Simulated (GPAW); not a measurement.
## Quasiparticle gap of GaAs (P6_3mc) in GPAW

Wanted: ground state, empty states, screening and self-energy for GaAs (P6_3mc).

Calculated with GPAW 26.7.0; LDA and many-body steps on it, plane waves.

### 1. The starting structure

The structure is hexagonal, space group P6_3mc (No. 186). Conventional cell: a = 3.994 Å, b = 3.994 Å, c = 6.586 Å, α = 90.00°, β = 90.00°, γ = 120.00°. Nearest to Ga lie 4 As at 2.45 to 2.46 Å. As has 4 Ga at 2.45 to 2.46 Å nearest. Farther neighbours are not listed.

Coordinates:

```
Ga As
1.0
     3.99359    0.00000    0.00000
    -1.99680    3.45855    0.00000
     0.00000    0.00000    6.58611
Ga As
2 2
Direct
  0.33333 0.66667 0.00000
  0.66667 0.33333 0.50000
  0.33333 0.66667 0.37402
  0.66667 0.33333 0.87402
```

The cell and positions are those that the Materials Project relaxed with its own functionals (PBE, PBE+U or r2SCAN), kept fixed. This is not the form that GaAs usually takes at ambient conditions.

### 2. Ground state

This step: GPAW 26.7.0; DFT, LDA, plane waves, PAW.

The ground-state density comes first.

run.py

```python
import json
import numpy as np
from gpaw.mpi import world
from ase import Atoms
from gpaw import GPAW, PW, FermiDirac

atoms = Atoms(['Ga', 'Ga', 'As', 'As'],
    cell=[[3.9935904432, 0.0000000000, 0.0000000000],
      [-1.9967952216, 3.4585507761, 0.0000000000],
      [0.0000000000, 0.0000000000, 6.5861091900]],
    scaled_positions=[[0.3333333333, 0.6666666667, 1.0000000000],
      [0.6666666667, 0.3333333333, 0.5000000000],
      [0.3333333333, 0.6666666667, 0.3740159000],
      [0.6666666667, 0.3333333333, 0.8740159000]],
    pbc=(True, True, True))
calc = GPAW(mode=PW(450),
    xc='LDA',
    kpts={'size': (6, 6, 4), 'gamma': True},
    occupations=FermiDirac(0.001),
    nbands=-8,
    convergence={'density': 1e-6, 'bands': -3},
    maxiter=100,
    txt='gs.txt')
atoms.calc = calc
res = {'energy': atoms.get_potential_energy()}
kpts = calc.get_ibz_k_points()
res['kpts'] = kpts
res['eigenvalues'] = [calc.get_eigenvalues(kpt=k) for k in range(len(kpts))]
res['n_electrons'] = calc.get_number_of_electrons()
calc.write('gs.gpw')

if world.rank == 0:
    with open('result.json', 'w') as f:
        json.dump(res, f, default=lambda x: x.tolist())
```

The run is started by

```bash
mpirun -n 4 gpaw python run.py
```

Numbers of over 12 decimals in the logs are rounded to 6 here.

The program printed:

```text
__  _  _
 | _ |_)|_||  |
 |__||  | ||/\| - 26.7.0

Input parameters:
  mode=PW(ecut=450.000000),
  convergence={'density': 1e-06, 'bands': -3},
  kpts=MonkhorstPack(size=(6, 6, 4), gamma=True),
  maxiter=100,
  nbands=-8,
  occupations=Occupations(name='fermi-dirac', width=0.001, fixmagmom=False),
  xc=XC(name='LDA')
  [... matrices ...]
Diagonalizing LCAO Hamiltonian
Converting LCAO to pw mode

        Ga
            As

            Ga
        As

Atoms  # Å, Bohr magnetons
|   | symbol |         x |        y |        z |    initial magnetic moments |
| 0 |     Ga | -0.000000 | 2.305701 | 6.586109 | ( 0.0000,  0.0000,  0.0000) |
| 1 |     Ga |  1.996795 | 1.152850 | 3.293055 | ( 0.0000,  0.0000,  0.0000) |
| 2 |     As | -0.000000 | 2.305701 | 2.463310 | ( 0.0000,  0.0000,  0.0000) |
| 3 |     As |  1.996795 | 1.152850 | 5.756364 | ( 0.0000,  0.0000,  0.0000) |

Unit cell  # Å
| periodic |         x |        y |        z |  lengths |     angles |
|      yes |  3.993590 | 0.000000 | 0.000000 | 3.993590 |  90.000000 |
|      yes | -1.996795 | 3.458551 | 0.000000 | 3.993590 |  90.000000 |
|      yes |  0.000000 | 0.000000 | 6.586109 | 6.586109 | 120.000000 |

Number of symmetries: 6
Symmetry operations  # r_c * U_cc + t_c -> r_c
|   | kind |            matrix            |
| 0 |  σ   |  1, 1, 0,  0,-1, 0,  0, 0, 1 |
| 1 |  E   |  1, 0, 0,  0, 1, 0,  0, 0, 1 |
| 2 |  C3  |  0, 1, 0, -1,-1, 0,  0, 0, 1 |
| 3 |  σ   |  0,-1, 0, -1, 0, 0,  0, 0, 1 |
| 4 |  σ   | -1, 0, 0,  1, 1, 0,  0, 0, 1 |
| 5 |  C3  | -1,-1, 0,  1, 0, 0,  0, 0, 1 |

BZ-sampling:
  Number of BZ points: 144
  Number of IBZ points: 24

  Monkhorst-Pack size: [6, 6, 4]
  Monkhorst-Pack shift: [0.083333, 0.083333, 0.125]

K-points  # in reciprocal-cell coordinates
|     |                                coordinates |     weight |
|   0 | (  0.00000000,   0.00000000,   0.00000000) | 0.00694444 |
|   1 | (  0.00000000,   0.00000000,   0.25000000) | 0.01388889 |
|   2 | (  0.00000000,   0.00000000,   0.50000000) | 0.00694444 |
|   3 | (  0.16666667,   0.00000000,  -0.25000000) | 0.04166667 |
|   4 | (  0.16666667,   0.00000000,   0.00000000) | 0.04166667 |
|   5 | (  0.16666667,   0.00000000,   0.25000000) | 0.04166667 |
|   6 | (  0.16666667,   0.00000000,   0.50000000) | 0.04166667 |
|   7 | (  0.33333333,  -0.16666667,   0.00000000) | 0.04166667 |
|   8 | (  0.33333333,  -0.16666667,   0.25000000) | 0.08333333 |
|   9 | (  0.33333333,  -0.16666667,   0.50000000) | 0.04166667 |
| ... |                                            |            |
|  23 | (  0.50000000,   0.50000000,   0.50000000) | 0.02083333 |

Plane wave coefficients: 2000
Cutoff: 450.000000 eV

Spin-components: 1 (collinear spins)
Bands:           16
Projectors:      20
Spin-degeneracy: 2
Datatype:        complex128

  Storage: CPU
  Wave functions: 12_085_248 bytes (3_021_312 per core)
  Projectors: 17_372_544 bytes (4_343_136 per core)
  [... matrices ...]
Parallelization:
  kpt:    4
  domain: 1
  band:   1

Density:
  Valence electrons: 16.0
  Components: 1
  Grid points: [20 20 35]
  Charge: 0.0  # |e|

Potential:
  Grid points: [20 20 35]

species:
  Ga:
    name:    Gallium
    Z:       31.0
    valence: 3
    core:    28
    charge:  0.0  # [|e|]
    compensation charges:
      type: gauss
      rc: 0.37  # [Å]
      lmax: 2
    cutoffs:
      filter: 2.06  # [Å]
      core: 4.17  # [Å]
    projectors
    | kind |    occ | energy [eV] | rcut [Å] |
    |   4s |  2.000 |      -9.167 |    1.164 |
    |   4p |  1.000 |      -2.734 |    1.164 |
    |    s |        |      18.045 |    1.164 |
    |    p |        |      24.478 |    1.164 |
    |    d |        |       0.000 |    1.164 |

    Using partial waves for Ga as LCAO basis

  As:
    name:    Arsenic
    Z:       33.0
    valence: 5
    core:    28
    charge:  0.0  # [|e|]
    compensation charges:
      type: gauss
      rc: 0.33  # [Å]
      lmax: 2
    cutoffs:
      filter: 1.87  # [Å]
      core: 2.96  # [Å]
    projectors
    | kind |    occ | energy [eV] | rcut [Å] |
    |   4s |  2.000 |     -14.691 |    1.058 |
    |   4p |  3.000 |      -5.342 |    1.058 |
    |    s |        |      12.520 |    1.058 |
    |    p |        |      21.869 |    1.058 |
    |    d |        |       0.000 |    1.058 |

    Using partial waves for As as LCAO basis

Reference energy: -228455.927853  # eV

eigensolver:
  PPCG
  Converge bands: -3
  niter=2

density mixing:
  MSR1-Mixer
  Pratt-step length: 0.05
  Maximum mixing coefficient: 0.75
  Old densities: 10
  SVD Regularization: 0.005
  Good broyden scale: 1.0
  Trust region scale: 1.0
  Backstep threshold: 4.0
  History deletion threshold: 6.0
  Fourier metric: weight=20.0, sigma=0.015

occupation numbers:
  Fermi-Dirac:
    width: 0.0010  # eV

poisson solver:
  ecut: 3600.000000  # eV

xc functional:
  name: None

Initialization done in: 0.640 s

convergence criteria:
- Maximum integral of absolute [dens]ity change: 1e-06 electrons / valence electron
- Maximum [total energy] change in last 3 cyles: 0.0005 eV / valence electron
- Maximum integral of absolute [eigenst]ate change: 4e-08 eV^2 / valence electron
maximum number of iterations: 100

SCF iterations
|iter     |     time |      energy | eigst |  dens |
|iter:   1|  |  -19.433124 | +0.32 |       |
|iter:   2|  |  -19.388708 | -1.50 | -0.90 |
|iter:   3|  |  -19.156670 | -1.84 | -0.93 |
|iter:   4|  |  -19.152573 | -3.43 | -1.55 |
|iter:   5|  |  -19.152256c| -4.53 | -2.09 |
|iter:   6|  |  -19.152254c| -5.61 | -2.82 |
|iter:   7|  |  -19.152255c| -7.22 | -3.56 |
|iter:   8|  |  -19.152255c| -7.43c| -4.08 |
|iter:   9|  |  -19.152255c| -8.28c| -5.30 |
|iter:  10|  |  -19.152255c| -8.74c| -5.59 |
|iter:  11|  |  -19.152255c| -9.38c| -6.05c|

Converged in 11 steps
SCF loop duration: 2.010 s (0.183 s/step)
Energy contributions relative to reference atoms: (reference = -228455.927853)
  [... matrices ...]
Energy contributions:
  Kinetic:          50.653766
  Coulomb:         -45.220607
  Zero:              0.040600
  External:          0.000000
  Xc:              -24.626013
  Entropy:          -0.000000
  Spinorbit:         0.000000
  ----------------------------
  Free energy:     -19.152255
  Extrapolated:    -19.152255

dipole moment: (-0.000034, -0.000059, -12.996629)  # |e|*Ang

Fermi level: 4.666
Eigenvalues  # (at kpt = [0.000, 0.000, 0.000])
| band index |      eig [eV] | occ [0-2] |
|          0 |        -8.170 |     2.000 |
|          1 |        -6.571 |     2.000 |
|          2 |        -2.095 |     2.000 |
|          3 |         3.397 |     2.000 |
|          4 |         3.397 |     2.000 |
|          5 |         4.454 |     2.000 |
|          6 |         4.644 |     2.000 |
|          7 |         4.644 |     2.000 |
|          8 |         4.956 |     0.000 |
|          9 |         5.239 |     0.000 |
|         10 |         8.107 |     0.000 |
|         11 |         8.107 |     0.000 |
|         12 |         8.471 |     0.000 |
|         13 |        10.030 |     0.000 |
|         14 |        10.030 |     0.000 |
|         15 |        11.716 |     0.000 |

Gap: 0.312 eV
Transition (v -> c):
  (s=0, k=0, n=7, [0.00, 0.00, 0.00]) -> (s=0, k=0, n=8, [0.00, 0.00, 0.00])
No difference between direct/indirect transitions
# Writing to gs.gpw (mode='')
  [... matrices ...]
```

Run time: 4.1 s. Hardware: 4 MPI ranks of Arm Neoverse V2, shared host; peak memory 0.64 GiB; 16 s of CPU time.

Numbers from this step:

| Item | Value |
| --- | --- |
| total energy | -19.15 eV |
| gap | 0.3115 eV |
| k of the valence top | 0, 0, 0 |
| k of the conduction bottom | 0, 0, 0 |
| least direct gap | 0.3115 eV |

The gap is direct, at Γ.

### 3. Bands along the symmetry lines

Levels along a band path, at the cheap level, show where the edges lie and whether the meshes to come will hold them.

run.py

```python
import json
import numpy as np
from gpaw.mpi import world
from gpaw import GPAW

path = [[0.000000, 0.000000, 0.000000],
    [0.062500, 0.000000, 0.000000],
    [0.125000, 0.000000, 0.000000],
    [0.187500, 0.000000, 0.000000],
    [0.250000, 0.000000, 0.000000],
    [0.312500, 0.000000, 0.000000],
    [0.375000, 0.000000, 0.000000],
    [0.437500, 0.000000, 0.000000],
    [0.500000, 0.000000, 0.000000],
    [0.479167, 0.041667, 0.000000],
    [0.458333, 0.083333, 0.000000],
    [0.437500, 0.125000, 0.000000],
    [0.416667, 0.166667, 0.000000],
    [0.395833, 0.208333, 0.000000],
    [0.375000, 0.250000, 0.000000],
    [0.354167, 0.291667, 0.000000],
    [0.333333, 0.333333, 0.000000],
    [0.291667, 0.291667, 0.000000],
    [0.250000, 0.250000, 0.000000],
    [0.208333, 0.208333, 0.000000],
    [0.166667, 0.166667, 0.000000],
    [0.125000, 0.125000, 0.000000],
    [0.083333, 0.083333, 0.000000],
    [0.041667, 0.041667, 0.000000],
    [0.000000, 0.000000, 0.000000],
    [0.000000, 0.000000, 0.062500],
    [0.000000, 0.000000, 0.125000],
    [0.000000, 0.000000, 0.187500],
    [0.000000, 0.000000, 0.250000],
    [0.000000, 0.000000, 0.312500],
    [0.000000, 0.000000, 0.375000],
    [0.000000, 0.000000, 0.437500],
    [0.000000, 0.000000, 0.500000],
    [0.062500, 0.000000, 0.500000],
    [0.125000, 0.000000, 0.500000],
    [0.187500, 0.000000, 0.500000],
    [0.250000, 0.000000, 0.500000],
    [0.312500, 0.000000, 0.500000],
    [0.375000, 0.000000, 0.500000],
    [0.437500, 0.000000, 0.500000],
    [0.500000, 0.000000, 0.500000],
    [0.479167, 0.041667, 0.500000],
    [0.458333, 0.083333, 0.500000],
    [0.437500, 0.125000, 0.500000],
    [0.416667, 0.166667, 0.500000],
    [0.395833, 0.208333, 0.500000],
    [0.375000, 0.250000, 0.500000],
    [0.354167, 0.291667, 0.500000],
    [0.333333, 0.333333, 0.500000],
    [0.291667, 0.291667, 0.500000],
    [0.250000, 0.250000, 0.500000],
    [0.208333, 0.208333, 0.500000],
    [0.166667, 0.166667, 0.500000],
    [0.125000, 0.125000, 0.500000],
    [0.083333, 0.083333, 0.500000],
    [0.041667, 0.041667, 0.500000],
    [0.000000, 0.000000, 0.500000],
    [0.500000, 0.000000, 0.500000],
    [0.500000, 0.000000, 0.437500],
    [0.500000, 0.000000, 0.375000],
    [0.500000, 0.000000, 0.312500],
    [0.500000, 0.000000, 0.250000],
    [0.500000, 0.000000, 0.187500],
    [0.500000, 0.000000, 0.125000],
    [0.500000, 0.000000, 0.062500],
    [0.500000, -0.000000, 0.000000],
    [0.333333, 0.333333, 0.500000],
    [0.333333, 0.333333, 0.437500],
    [0.333333, 0.333333, 0.375000],
    [0.333333, 0.333333, 0.312500],
    [0.333333, 0.333333, 0.250000],
    [0.333333, 0.333333, 0.187500],
    [0.333333, 0.333333, 0.125000],
    [0.333333, 0.333333, 0.062500],
    [0.333333, 0.333333, 0.000000]]
calc = GPAW('gs.gpw').fixed_density(kpts=path,
    symmetry='off',
    nbands=18,
    convergence={'bands': 14},
    txt='bands.txt')
res = {}
kpts = calc.get_ibz_k_points()
res['kpts'] = kpts
res['eigenvalues'] = [calc.get_eigenvalues(kpt=k) for k in range(len(kpts))]
res['n_electrons'] = calc.get_number_of_electrons()

if world.rank == 0:
    with open('result.json', 'w') as f:
        json.dump(res, f, default=lambda x: x.tolist())
```

The run is started by

```bash
mpirun -n 4 gpaw python run.py
```

The program printed:

```text
Diagonalizing LCAO Hamiltonian
Converting LCAO to pw mode
convergence criteria:
- Maximum integral of absolute [eigenst]ate change: 4e-08 eV^2 / valence electron
maximum number of iterations: 100

SCF iterations
|iter     |     time |      energy | eigst |  dens |
|iter:   1|  |             | +0.46 |       |
|iter:   2|  |             | -1.25 |       |
|iter:   3|  |             | -2.65 |       |
|iter:   4|  |             | -3.84 |       |
|iter:   5|  |             | -4.96 |       |
|iter:   6|  |             | -6.26 |       |
|iter:   7|  |             | -7.39 |       |
|iter:   8|  |             | -8.24c|       |
SCF steps: 8
  __  _  _
 | _ |_)|_||  |
 |__||  | ||/\| - 26.7.0

Input parameters:
  mode=PW(ecut=450.000000),
  convergence={'bands': 14},
  gpts=array([20, 20, 35]),
  kpts=KPoints(kpts=array([[ 0.      ,  0.      ,  0.      ],
         [ 0.0625  ,  0.      ,  0.      ],
         [ 0.125   ,  0.      ,  0.      ],
         [ 0.1875  ,  0.      ,  0.      ],
[...]
[ 0.479167,  0.041667,  0.      ],
         [ 0.458333,  0.083333,  0.      ],
[...]
[ 0.416667,  0.166667,  0.      ],
[...]
[ 0.5     ,  0.      ,  0.0625  ],
         [ 0.5     , -0.      ,  0.      ],
[...]
[ 0.333333,  0.333333,  0.125   ],
         [ 0.333333,  0.333333,  0.0625  ],
         [ 0.333333,  0.333333,  0.      ]])),
  maxiter=100,
  nbands=18,
  occupations=Occupations(name='fermi-dirac', width=0.001, fixmagmom=False),
  parallel={},
  symmetry=Symmetry(point_group=False, time_reversal=False),
  xc=XC(name='LDA')
  [... matrices ...]
timing:  # [seconds]
  Total: 0.024  # ━━━━━━━━━━━━━━━━━━━━━━━━━━━━━━━━━━━━━━━━━━━━━━━━━━━━━━━━━━━
```

The job ended after 6.9 s (4 MPI ranks; peak memory 0.72 GiB).

Numbers from this step:

```yaml
gap: 0.3115 eV
k_of_the_valence_top: 0, 0, 0
k_of_the_conduction_bottom: 0, 0, 0
least_direct_gap: 0.3115 eV
```

The gap is 0.312 eV, as in the run before at this level.

Electronic bands along the path, in eV, zero at the top of the highest filled band; v1 is the highest filled band, c1 the lowest empty one:

```csv
point,v4,v3,v2,v1,c1,c2,c3,c4
Γ,-1.25,-0.19,0.00,0.00,0.31,0.59,3.46,3.46
halfway,-3.58,-2.12,-1.06,-0.68,1.64,2.24,4.04,4.39
M,-4.13,-2.72,-2.45,-1.22,1.22,2.21,3.72,4.54
halfway,-4.16,-3.39,-2.57,-2.19,2.70,2.89,3.55,5.28
K,-4.56,-3.08,-3.08,-2.85,2.12,4.67,4.67,6.23
halfway,-3.97,-2.83,-1.31,-1.21,2.75,2.92,3.55,3.99
Γ,-1.25,-0.19,0.00,0.00,0.31,0.59,3.46,3.46
halfway,-1.10,-1.10,-0.24,-0.24,0.79,1.65,3.70,3.70
A,-0.71,-0.71,-0.71,-0.71,1.33,1.33,4.28,4.28
halfway,-2.46,-2.46,-1.52,-1.52,2.00,2.00,4.06,4.06
L,-2.22,-2.22,-2.10,-2.10,1.18,1.18,2.86,2.86
halfway,-3.24,-3.24,-1.88,-1.88,1.81,1.81,3.90,3.90
H,-3.88,-3.88,-1.75,-1.75,1.97,1.97,4.65,4.65
halfway,-2.38,-2.38,-2.18,-2.18,2.77,2.77,3.92,3.92
A,-0.71,-0.71,-0.71,-0.71,1.33,1.33,4.28,4.28
jump to L,-2.22,-2.22,-2.10,-2.10,1.18,1.18,2.86,2.86
halfway,-3.49,-2.55,-1.97,-1.52,1.23,1.36,3.61,4.09
M,-4.13,-2.72,-2.45,-1.22,1.22,2.21,3.72,4.54
jump to H,-3.88,-3.88,-1.75,-1.75,1.97,1.97,4.65,4.65
halfway,-4.38,-3.21,-2.48,-2.48,2.88,3.18,3.18,6.08
K,-4.56,-3.08,-3.08,-2.85,2.12,4.67,4.67,6.23
```

### 4. Empty states on the mesh, 3×3×2 mesh, 216 bands

The sums over transitions need many empty states on a uniform mesh; this step solves for them.

run.py

```python
import json
import numpy as np
from gpaw.mpi import world
from gpaw import GPAW

calc = GPAW('gs.gpw').fixed_density(kpts={'size': (3, 3, 2), 'gamma': True},
    parallel={'domain': 1, 'band': 1},
    txt='nscf.txt')
calc.diagonalize_full_hamiltonian(nbands=216)
calc.write('full.gpw', mode='all')
res = {}
kpts = calc.get_ibz_k_points()
res['kpts'] = kpts
res['eigenvalues'] = [calc.get_eigenvalues(kpt=k) for k in range(len(kpts))]
res['n_electrons'] = calc.get_number_of_electrons()

if world.rank == 0:
    with open('result.json', 'w') as f:
        json.dump(res, f, default=lambda x: x.tolist())
```

The run is started by

```bash
mpirun -n 4 gpaw python run.py
```

The program printed:

```text
Diagonalizing LCAO Hamiltonian
Converting LCAO to pw mode
convergence criteria:
- Maximum integral of absolute [eigenst]ate change: 4e-08 eV^2 / valence electron
maximum number of iterations: 100

SCF iterations
|iter     |     time |      energy | eigst |  dens |
|iter:   1|  |             | +0.29 |       |
|iter:   2|  |             | -1.47 |       |
|iter:   3|  |             | -3.07 |       |
|iter:   4|  |             | -4.18 |       |
|iter:   5|  |             | -5.43 |       |
|iter:   6|  |             | -6.39 |       |
|iter:   7|  |             | -7.50c|       |
SCF steps: 7
  __  _  _
 | _ |_)|_||  |
 |__||  | ||/\| - 26.7.0

Input parameters:
  mode=PW(ecut=450.000000),
  convergence={'density': 1e-06, 'bands': -3},
  gpts=array([20, 20, 35]),
  kpts=MonkhorstPack(size=(3, 3, 2), gamma=True),
  maxiter=100,
  nbands=16,
  occupations=Occupations(name='fermi-dirac', width=0.001, fixmagmom=False),
  parallel={'domain': 1, 'band': 1},
  xc=XC(name='LDA')
Matrix size: 1967x1967
# Writing to full.gpw (mode='all')
  [... matrices ...]

timing:  # [seconds]
  Total: 12.720  # ━━━━━━━━━━━━━━━━━━━━━━━━━━━━━━━━━━━━━━━━━━━━━━━━━━━━━━━━━━
```

Elapsed: 15 s, on 4 MPI ranks; peak memory 1.6 GiB; 61 s of CPU time.

Numbers from this step:

- gap: 0.3115 eV
- k of the valence top: 0, 0, 0
- k of the conduction bottom: 0, 0, 0
- least direct gap: 0.3115 eV
- k points computed: 6
- lowest point of the top converged band, above the valence top: 90.4217 eV

On this mesh the gap is 0.312 eV.

(Part 1 of 2 ends here.)

[Paths, hosts, dates, memory and timing lines, banners, echoed tables and standing remarks are left out of the program output.]

[Logs are printed without paths, hosts, clocks, repeated set-up lines and the standing remarks that a program may print on its own settings, such as how far it seeks lower states.]

[Runs of the session that timed out or met a known fault of the program may be left out.]

[Hosts, paths, dates, database ids (printed as entryN), source tags and the programs' standing remarks are cut or masked in the printed files.]
